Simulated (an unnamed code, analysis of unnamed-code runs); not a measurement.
# Charge state −1 of Zn_Al in AlN (P6_3mc)

How does the lattice of AlN (P6_3mc) respond to Zn_Al at charge −1, and which states lie at the filling edge? The model is a cell of 72 host atoms with 1 Al taken out and 1 Zn put in.

Program: the unnamed code. Level of theory: plane-wave PAW DFT, PBE; relaxation and single points of a defect supercell at fixed charge in a uniform background. Results are calculated unless marked as measured.

Most raw output is cut from this account.

## (1) Starting point

The cell holds 72 atoms: 35 Al, 36 N and 1 Zn. Its edges and angles: a = 9.389 Å, b = 9.389 Å, c = 10.035 Å, α = 90.0°, β = 90.0°, γ = 120.0°. It derives from AlN (space group P6_3mc). Nearest the centre at fractional (0.444, 0.556, 0.500): Zn34 at 0.00 Å, N11 at 1.90 Å, N43 at 1.90 Å, N35 at 1.90 Å, N40 at 1.91 Å, Al9 at 3.09 Å, Al13 at 3.09 Å, Al41 at 3.09 Å. The cell carries charge −1.

As a file:

Known beforehand: the electronic dielectric constant, (4.49, 4.49, 4.72), and the static one, (8.15, 8.15, 9.65), computed on the host (DFPT, PBEsol, on the r2SCAN cell), and a cell off the functional's own equilibrium shifts the ionic part.

The cell's shortest repeat is 9.4 Å.

## (2) Relaxing the atoms, PBE

Random displacements of about 0.05 Å break the site symmetry at the start, so that the relaxation can reach a distorted minimum if there is one. Forces are taken at the zone centre alone. The cell holds 1 electron more than the neutral one, with a uniform background that keeps it neutral on the whole.

qm1.relax_smeared/input.yaml

```yaml
crystal:
  lattice:
    - [3.12975696, 3.0e-08, 0.0]
    - [-1.5648785, 2.71044902, 0.0]
    - [0.0, 0.0, 5.0174033]
  atoms:
    - { symbol: Al, position: [0.66666667, 0.33333333, 0.49923537] }
    - { symbol: Al, position: [0.33333333, 0.66666667, 0.99923537] }
    - { symbol: "N", position: [0.66666667, 0.33333333, 0.88076463] }
    - { symbol: "N", position: [0.33333333, 0.66666667, 0.38076463] }
  supercell: [3, 3, 2]
  defects: [{ substitution: { at: 33, symbol: Zn } }]
total_charge: -1
basis:
  ecutwfc: 420
  xc_grid: 2
hamiltonian:
  xc: pbe
  pseudopotentials: { kind: paw, paw: { folder: soft_1 } }
kpoints:
  mp_grid: { grid: [1, 1, 1] }
scf:
  occupations: { method: fermi_dirac, width: 0.01 }
  max_iter: 80
output:
  forces: true
  charged_corrections: { epsilon: [4.49, 4.49, 4.72], static_epsilon: [8.15, 8.15, 9.65] }
relax:
  f_tol: 0.01
  max_steps: 80
  random_displacement: { amplitude: 0.05, seed: 8897 }
checkpoint:
  write: "../qm1.relax_smeared.run"
  compress: false
  write_wavefunctions: true
  write_every: 100000
```

On the command line:

```sh
> dft run input.yaml --threads 4 --pin off --max-ram 7536MiB --backend cpu --events-out ev --progress --plain --runs-dir out
```

Wall time 23 s (4 threads of Arm Neoverse V2, shared host); peak memory 0.88 GiB; 68 s of CPU time.

The steps of the relaxation:

```
step  energy less that of the first step (eV)  largest force component (eV/Å)
   1                                   0.0000                          3.5137
   2                                  -2.0753                          1.7453
   3                                  -2.9727                          0.1392
   4                                  -2.9808                          0.0394
   5                                  -2.9811                          0.0015
```

The atoms that moved most (Å, from the sites as typed, ahead of the random displacement, the mean shift of all atoms taken out):

```
atom      dx      dy      dz  length
 N40   0.000   0.000   0.169   0.169
 N35   0.095  -0.055  -0.044   0.118
 N43   0.000   0.110  -0.044   0.118
 N11  -0.095  -0.055  -0.044   0.118
 N39   0.016  -0.009   0.021   0.028
 N47   0.000   0.018   0.021   0.028
 N15  -0.016  -0.009   0.021   0.028
Zn34   0.000   0.000   0.027   0.027
```

The largest force component ends at 0.0015 eV/Å, within the tolerance of 0.01 eV/Å. The energy fell by 2.98 eV, counted from the randomly displaced start.

Neighbours of Zn34 at the end:

```
atom  distance (Å)
 N35         2.029
 N43         2.029
 N11         2.029
 N40         2.056
Al37         3.077
Al45         3.077
Al13         3.077
Al33         3.114
Al41         3.114
 Al9         3.114
Al66         3.123
Al58         3.123
Al26         3.123
 Al2         3.123
Al42         3.123
Al10         3.123
```

## (3) Single point

The relaxed structure is kept and the sampling changed to a 2×2×2 shifted mesh. This run also reports how far each state near the gap is spread.

The sampling is now a 2×2×2 shifted mesh.

qm1.point/input.yaml

```yaml
crystal:
  checkpoint: "../qm1.relax_smeared.run"
  host: checkpoint
total_charge: -1
basis:
  ecutwfc: 420
  xc_grid: 2
hamiltonian:
  xc: pbe
  pseudopotentials: { kind: paw, paw: { folder: soft_1 } }
kpoints:
  mp_grid: { grid: [2, 2, 2], shift: [0.5, 0.5, 0.5] }
scf:
  occupations: { method: fermi_dirac, width: 0.01 }
  max_iter: 80
output:
  forces: true
  eigenvalues: true
  charged_corrections:
    epsilon: [4.49, 4.49, 4.72]
    static_epsilon: [8.15, 8.15, 9.65]
    defect_position: [0.444444, 0.555556, 0.499618]
  eigenstates: { localisation: true }
  populations: true
  band_densities: [{ bands: [v1, v1] }, { bands: [c1, c1] }]
  write_density: true
  write_potential: true
  volumetric_format: npy
checkpoint:
  read: "../qm1.relax_smeared.run"
  write: "../qm1.point.run"
  compress: false
  write_wavefunctions: false
  write_every: 100000
```

The job ended after 35 s (4 threads; peak memory 2.5 GiB).

Under PBE at a 2×2×2 shifted mesh the largest force component on this structure is 0.18 eV/Å, so it isn't at rest in these settings.

From eigenstates.tsv, first k-point; energies on the run's zero. The participation number counts the atoms that a state is spread over, of 72; bands count from 0.

```
spin  band  energy (eV)  occupation  participation  largest share on  share
both   143        6.569        2.00           25.7               N36   0.13
both   144        6.628        2.00           38.8               N48   0.05
both   145        6.676        2.00           39.2               N11   0.06
both   146        6.925        2.00           11.5               N11   0.19
both   147        7.193        2.00            9.2               N35   0.21
both   148        7.228        2.00            8.6               N40   0.28
both   149       12.191        0.00           66.9              Al54   0.02
both   150       12.213        0.00           65.8               N63   0.02
both   151       12.239        0.00           65.1               N23   0.02
both   152       12.511        0.00           63.0              Al22   0.03
both   153       12.568        0.00           62.8              Al57   0.03
```

Under PBE at the first k-point of a 2×2×2 shifted mesh, the highest filled state is spread over 9 of 72 atoms, and the lowest empty one, 4.96 eV above it, is spread over 67 of 72 atoms.

Valence electrons by atom (Löwdin), nearest atoms first, with the excess over far atoms of the same element, which can also hold differences between inequivalent host sites (the log counts sites from 0):

```
atom  distance from the centre (Å)  electrons  excess
Zn34                          0.03     10.498       -
 N35                          2.02      6.131   0.110
 N43                          2.02      6.131   0.110
 N11                          2.02      6.131   0.110
 N40                          2.08      6.126   0.104
Al33                          3.09      1.952   0.017
Al41                          3.09      1.952   0.017
 Al9                          3.09      1.952   0.017
```

Smooth density of the highest filled band in the ac plane at fractional y = 0.556, through the centre, with atoms of Al and N and Zn within 0.45 Å of it.

Values in Å⁻³, 13 rows by 16 columns, each cell a mean:
```
0.00 0.00 0.00 0.00 0.00 0.00 0.00 0.00 0.00 0.00 0.00 0.00 0.00 0.00 0.00 0.00
0.00 0.00 0.00 0.00 0.00 0.00 0.00 0.00 0.00 0.00 0.00 0.00 0.00 0.00 0.00 0.00
0.00 0.00 0.00 0.00 0.00 0.01 0.05 0.07 0.02 0.00 0.00 0.00 0.00 0.00 0.00 0.00
0.00 0.00 0.00 0.00 0.00 0.01 0.09 0.22 0.02 0.00 0.00 0.00 0.00 0.00 0.00 0.00
0.00 0.00 0.00 0.00 0.00 0.01 0.08 0.18 0.04 0.00 0.00 0.00 0.00 0.00 0.00 0.00
0.00 0.00 0.00 0.00 0.00 0.01 0.02 0.07 0.01 0.00 0.00 0.00 0.00 0.00 0.00 0.00
0.00 0.00 0.00 0.01 0.02 0.01 0.13 0.34 0.02 0.01 0.01 0.00 0.00 0.00 0.00 0.00
0.00 0.00 0.00 0.00 0.02 0.02 0.02 0.03 0.01 0.01 0.01 0.00 0.00 0.00 0.00 0.00
0.00 0.00 0.00 0.00 0.00 0.00 0.00 0.00 0.00 0.00 0.00 0.00 0.00 0.00 0.00 0.00
0.00 0.00 0.00 0.00 0.00 0.00 0.00 0.00 0.00 0.00 0.00 0.00 0.01 0.00 0.00 0.00
0.00 0.01 0.01 0.00 0.00 0.00 0.01 0.01 0.00 0.00 0.00 0.01 0.01 0.01 0.00 0.00
0.00 0.00 0.00 0.00 0.00 0.00 0.00 0.00 0.00 0.00 0.00 0.00 0.00 0.00 0.00 0.00
0.00 0.00 0.00 0.00 0.00 0.00 0.00 0.00 0.00 0.00 0.00 0.00 0.00 0.00 0.00 0.00
```
Columns run along a (9.4 Å), rows up along c (10.0 Å). Atoms in or near the plane, at fractional coordinates: Al at (0.11, 0.50), N at (0.11, 0.19), Al at (0.11, 0.00), N at (0.11, 0.69), Zn at (0.44, 0.50), N at (0.44, 0.19), Al at (0.44, 0.00), N at (0.44, 0.71), Al at (0.78, 0.50), N at (0.78, 0.19), Al at (0.78, 0.00), N at (0.78, 0.69).

Smooth density of the lowest empty band in the ac plane at fractional y = 0.556, through the centre, with atoms of Al and N and Zn within 0.45 Å of it.

Ten steps, logarithmic in the rise over the least value, from '_' (0.02 × 1e-2 Å⁻³) to '@' (2.81 × 1e-2 Å⁻³), each cell a mean:
```
--------::::::::::::::::::--::..__..::::::::--==----
::==++++++--____..::========::____..--------::::..__
++******++==::::--==++++++==--::..::--====------====
****++++++++======================----------==++****
**++------==++++++==--::::--========::..__::==**####
++--++**==--++++==--==++++==--====--::==++====**##**
--##@@@@##::--==----##%%%%**::--==--++%%%%##====++++
::##@@@@##::--==----##@@@@**..======++%%@@%%++::==--
::==****==--==++==::==**++::--++++==--++**++--::====
++==----====++++++==--::--==++++++++==::::::--==++++
**++==--==++++++++++======++++++++====--..::==++++++
++++--::--==----====--##**====--------::__::======++
----::::::::......::--++==--::____..::......::--::--
..--====--..______..--====--..______::::::::....____
====++====::......::--====--::..__..::------::::----
++++======------------------======------::----==++++
++==::::--====++==--::__..--==++++==--..__..--++****
==--==++----======::--====::==++++==::==++==--++**++
::**%%%%**::----::::**%%##++::--==--==##%%##==--====
::##@@%%##::::--::--##%%%%**..::----++%%@@##==::--::
::==**##++::--==--::++****--::--------**##++----====
++--::----========--::::::::--====----::::--==++++++
**++--::========++++--..::==========--::..--++******
**++::::--==----====--....--==--------::..--++++++++
```
Columns run along a (9.4 Å), rows up along c (10.0 Å). Atoms in or near the plane, at fractional coordinates: Al at (0.11, 0.50), N at (0.11, 0.19), Al at (0.11, 0.00), N at (0.11, 0.69), Zn at (0.44, 0.50), N at (0.44, 0.19), Al at (0.44, 0.00), N at (0.44, 0.71), Al at (0.78, 0.50), N at (0.78, 0.19), Al at (0.78, 0.00), N at (0.78, 0.69).

Valence density in the ac plane at fractional y = 0.556, through the centre, with atoms of Al and N and Zn within 0.45 Å of it. It is the smooth field of the valence electrons, not physical close to the nuclei.

Ten steps, logarithmic in the rise over the least value, from '0' (0 e/Å³) to '9' (28 e/Å³), each cell a mean:
```
10000111110000111110001111
10000111110000111110001111
00000011100000011100000111
00000000000000000000000000
00111000011111000001110000
12332100123442100122321100
23554210124554210134543100
24554210124553100135553100
12443100012332100123432000
01221000001221000012221000
00000000013653100000000000
10000011126994111100000111
10000111125874111110001111
10000111112331111110001121
00000011000000011100000111
00000000000000000000000000
00110000000110000001110000
12332100012332100112321100
23554210124553200134543100
24554210124554200135553100
13443100013442100123432100
01221000001221000012221000
00000000000000000000000000
10000111100000111100000111
```
Columns run along a (9.4 Å), rows up along c (10.0 Å). Atoms in or near the plane, at fractional coordinates: Al at (0.11, 0.50), N at (0.11, 0.19), Al at (0.11, 0.00), N at (0.11, 0.69), Zn at (0.44, 0.50), N at (0.44, 0.19), Al at (0.44, 0.00), N at (0.44, 0.71), Al at (0.78, 0.50), N at (0.78, 0.19), Al at (0.78, 0.00), N at (0.78, 0.69).

## (4) A variation

The same structure is run with another model, to see what that does to the forces and levels; the change is named below.

qm1.try0/input.yaml

```yaml
crystal:
  lattice:
    - [9.38927087, 9.0e-08, 0.0]
    - [-4.69463551, 8.13134706, 0.0]
    - [0.0, 0.0, 10.03480661]
  atoms:
    - { symbol: Al, position: [0.22175517, 0.1113175, 0.2497428] }
    - { symbol: Al, position: [0.11075422, 0.22364461, 0.49879473] }
    - { symbol: "N", position: [0.22156996, 0.11094793, 0.44098341] }
    - { symbol: "N", position: [0.11007006, 0.22098816, 0.18980142] }
    - { symbol: Al, position: [0.22189155, 0.1115928, 0.74877402] }
    - { symbol: Al, position: [0.11009266, 0.22182901, 0.9996833] }
    - { symbol: "N", position: [0.22157555, 0.11096178, 0.94018722] }
    - { symbol: "N", position: [0.11047741, 0.22224792, 0.69101386] }
    - { symbol: Al, position: [0.22149141, 0.4443996, 0.24985737] }
    - { symbol: Al, position: [0.11075355, 0.55441788, 0.49879501] }
    - { symbol: "N", position: [0.20816311, 0.43773671, 0.43619507] }
    - { symbol: "N", position: [0.11007224, 0.55639048, 0.18980323] }
    - { symbol: Al, position: [0.22207381, 0.44469102, 0.75083187] }
    - { symbol: Al, position: [0.11009458, 0.55557183, 0.99968491] }
    - { symbol: "N", position: [0.21945656, 0.44338158, 0.94264288] }
    - { symbol: "N", position: [0.11047776, 0.55553703, 0.69101443] }
    - { symbol: Al, position: [0.22175317, 0.77774579, 0.24974233] }
    - { symbol: Al, position: [0.11056261, 0.88893679, 0.49919053] }
    - { symbol: "N", position: [0.22156721, 0.77792901, 0.44098272] }
    - { symbol: "N", position: [0.11056246, 0.88893606, 0.19058019] }
    - { symbol: Al, position: [0.22189047, 0.77760454, 0.74877533] }
    - { symbol: Al, position: [0.11056118, 0.88893523, 0.99930726] }
    - { symbol: "N", position: [0.22157422, 0.77792253, 0.94018804] }
    - { symbol: "N", position: [0.11056204, 0.88893342, 0.69068088] }
    - { symbol: Al, position: [0.55440243, 0.11085517, 0.25054314] }
    - { symbol: Al, position: [0.44508092, 0.22364148, 0.49879735] }
    - { symbol: "N", position: [0.55433834, 0.11082246, 0.44134719] }
    - { symbol: "N", position: [0.44311004, 0.22098827, 0.18980231] }
    - { symbol: Al, position: [0.55489805, 0.1111028, 0.74873757] }
    - { symbol: Al, position: [0.44392691, 0.22182934, 0.99968266] }
    - { symbol: "N", position: [0.55533807, 0.11132425, 0.94025523] }
    - { symbol: "N", position: [0.44396191, 0.22224698, 0.69101575] }
    - { symbol: Al, position: [0.55510022, 0.44439794, 0.24985642] }
    - { symbol: Zn, position: [0.4439022, 0.55560177, 0.50244536] }
    - { symbol: "N", position: [0.56176691, 0.43773189, 0.43619369] }
    - { symbol: "N", position: [0.44389688, 0.5556037, 0.18907097] }
    - { symbol: Al, position: [0.55480791, 0.44468976, 0.7508329] }
    - { symbol: Al, position: [0.44390117, 0.55560512, 0.99745502] }
    - { symbol: "N", position: [0.55612005, 0.44337937, 0.94264487] }
    - { symbol: "N", position: [0.44389581, 0.55560099, 0.70734448] }
    - { symbol: Al, position: [0.55509913, 0.77800941, 0.24985702] }
    - { symbol: Al, position: [0.44507951, 0.8887432, 0.49879638] }
    - { symbol: "N", position: [0.56176439, 0.79133814, 0.43619341] }
    - { symbol: "N", position: [0.44310681, 0.88942684, 0.18980241] }
    - { symbol: Al, position: [0.55480642, 0.77742479, 0.75083142] }
    - { symbol: Al, position: [0.44392505, 0.88940615, 0.99968422] }
    - { symbol: "N", position: [0.55611941, 0.78004927, 0.94264256] }
    - { symbol: "N", position: [0.44395948, 0.88902042, 0.69101378] }
    - { symbol: Al, position: [0.88864282, 0.11085596, 0.25054384] }
    - { symbol: Al, position: [0.77722912, 0.22226672, 0.49850645] }
    - { symbol: "N", position: [0.88867549, 0.11082181, 0.44134678] }
    - { symbol: "N", position: [0.77722884, 0.22226888, 0.19120024] }
    - { symbol: Al, position: [0.88839527, 0.11110136, 0.74873636] }
    - { symbol: Al, position: [0.77723019, 0.22226765, 0.99964498] }
    - { symbol: "N", position: [0.88817703, 0.11132262, 0.94025284] }
    - { symbol: "N", position: [0.77722958, 0.22226944, 0.69041739] }
    - { symbol: Al, position: [0.88864318, 0.44509436, 0.25054299] }
    - { symbol: Al, position: [0.77585846, 0.55441767, 0.49879623] }
    - { symbol: "N", position: [0.88867595, 0.44515884, 0.44134627] }
    - { symbol: "N", position: [0.77851047, 0.55638893, 0.18980413] }
    - { symbol: Al, position: [0.88839723, 0.44460006, 0.7487386] }
    - { symbol: Al, position: [0.77767002, 0.55557042, 0.99968483] }
    - { symbol: "N", position: [0.88817626, 0.44415979, 0.94025739] }
    - { symbol: "N", position: [0.7772524, 0.55553583, 0.69101709] }
    - { symbol: Al, position: [0.88818226, 0.77774489, 0.2497445] }
    - { symbol: Al, position: [0.77585438, 0.8887439, 0.49879603] }
    - { symbol: "N", position: [0.88855123, 0.77792932, 0.44098392] }
    - { symbol: "N", position: [0.77850836, 0.88942598, 0.18980484] }
    - { symbol: Al, position: [0.88790304, 0.77760532, 0.74877413] }
    - { symbol: Al, position: [0.7776708, 0.88940696, 0.99968507] }
    - { symbol: "N", position: [0.88853561, 0.77792159, 0.94018822] }
    - { symbol: "N", position: [0.77724863, 0.8890194, 0.69101334] }
  host:
    repeats: [3, 3, 2]
    atoms:
      - { symbol: Al, position: [0.66666667, 0.33333333, 0.49923537] }
      - { symbol: Al, position: [0.33333333, 0.66666667, 0.99923537] }
      - { symbol: "N", position: [0.66666667, 0.33333333, 0.88076463] }
      - { symbol: "N", position: [0.33333333, 0.66666667, 0.38076463] }
total_charge: -1
basis:
  ecutwfc: 420
  xc_grid: 2
hamiltonian:
  xc: pbe
  dispersion: d3bjatm
  pseudopotentials: { kind: paw, paw: { folder: soft_1 } }
kpoints:
  mp_grid: { grid: [1, 1, 1] }
scf:
  occupations: { method: fermi_dirac, width: 0.01 }
  eigensolver: { kind: davidson }
  mixing: { algorithm: broyden, beta: 0.1, ndim: 2 }
  max_iter: 80
output:
  forces: true
  eigenvalues: true
  charged_corrections:
    epsilon: [4.49, 4.49, 4.72]
    static_epsilon: [8.15, 8.15, 9.65]
    defect_position: [0.444444, 0.555556, 0.499618]
```

Wall time 14 s (4 threads); peak memory 0.89 GiB.

The change under test: hamiltonian.dispersion = "d3bjatm", scf.eigensolver.kind = "davidson", scf.mixing.algorithm = "broyden", scf.mixing.beta = 0.1 and scf.mixing.ndim = 2. Keys that steer the run, such as step limits, occupations and the start, can differ too, as the input shows.

With another functional, other potentials or another cell content the total energies don't compare. The largest force component is 0.003 eV/Å, against 0.001 at the end of the first run.

From the caveats of place-levels on the PBE run of this state at a 2×2×2 shifted mesh, each cut to its opening words:

- charge −1: it parts from the run at its places by a charge that spreads by about 1.7 Å along one vector (1.4 Å or more is wide), by its potential at epsilon [4.49, 4.49, [...]

## (5) Summary of results

* charge: −1
* total moment: none, the run has no spin polarisation
* energy gained in the first finished relaxation of this state as set up: 2.98 eV, from the randomly displaced start
* largest displacement from the ideal sites: 0.17 Å
* neighbours of Zn34: N 2.03, N 2.03, N 2.03, N 2.06, Al 3.08, Al 3.08, Al 3.08, Al 3.11, Al 3.11, Al 3.11, Al 3.12, Al 3.12, Al 3.12, Al 3.12 Å
* move of Zn34 off its site: 0.03 Å
* highest filled state at the first k-point: spread over 9 of 72 atoms
* lowest empty state at the first k-point: 4.96 eV above it, spread over 67 of 72 atoms

**Reading.** At charge −1 the cell relaxes by 2.98 eV from its start (a figure that depends in part on that start) in its first finished relaxation; after the last one (PBE) atoms stand up to 0.17 Å from the ideal sites; at the first k-point the highest filled state is spread over 9 of 72 atoms and the lowest empty one lies 4.96 eV above it. place-levels (PBE) holds charge −1 at 0 μB. The energy fell by 2.981 eV from the randomly displaced start; against the sites as typed, N40 ends farthest off, by 0.17 Å, once the mean shift is taken out. Against a neutral run at the same places, place-levels reads the difference in charge as wide (1.73 Å where it is widest against the cell, wide from 1.41 Å); the carrier so read can be that of either run. What this leaves open: PBE makes the gap too small and tends to spread out bound carriers; force components of up to 0.18 eV/Å remain in a run at the final settings.

[Logs are printed without paths, hosts, clocks, repeated set-up lines and the standing remarks that a program may print on its own settings, such as how far it seeks lower states.]

[Hosts, paths, dates, database ids (printed as entryN), source tags and the programs' standing remarks are cut or masked in the printed files.]

[A defect's name tells the site on which it was built; relaxed atoms can leave that site.]

[For some hosts the program warned that the k-mesh of the response run may be too coarse for force constants and the static dielectric constant; such warnings are not shown here.]
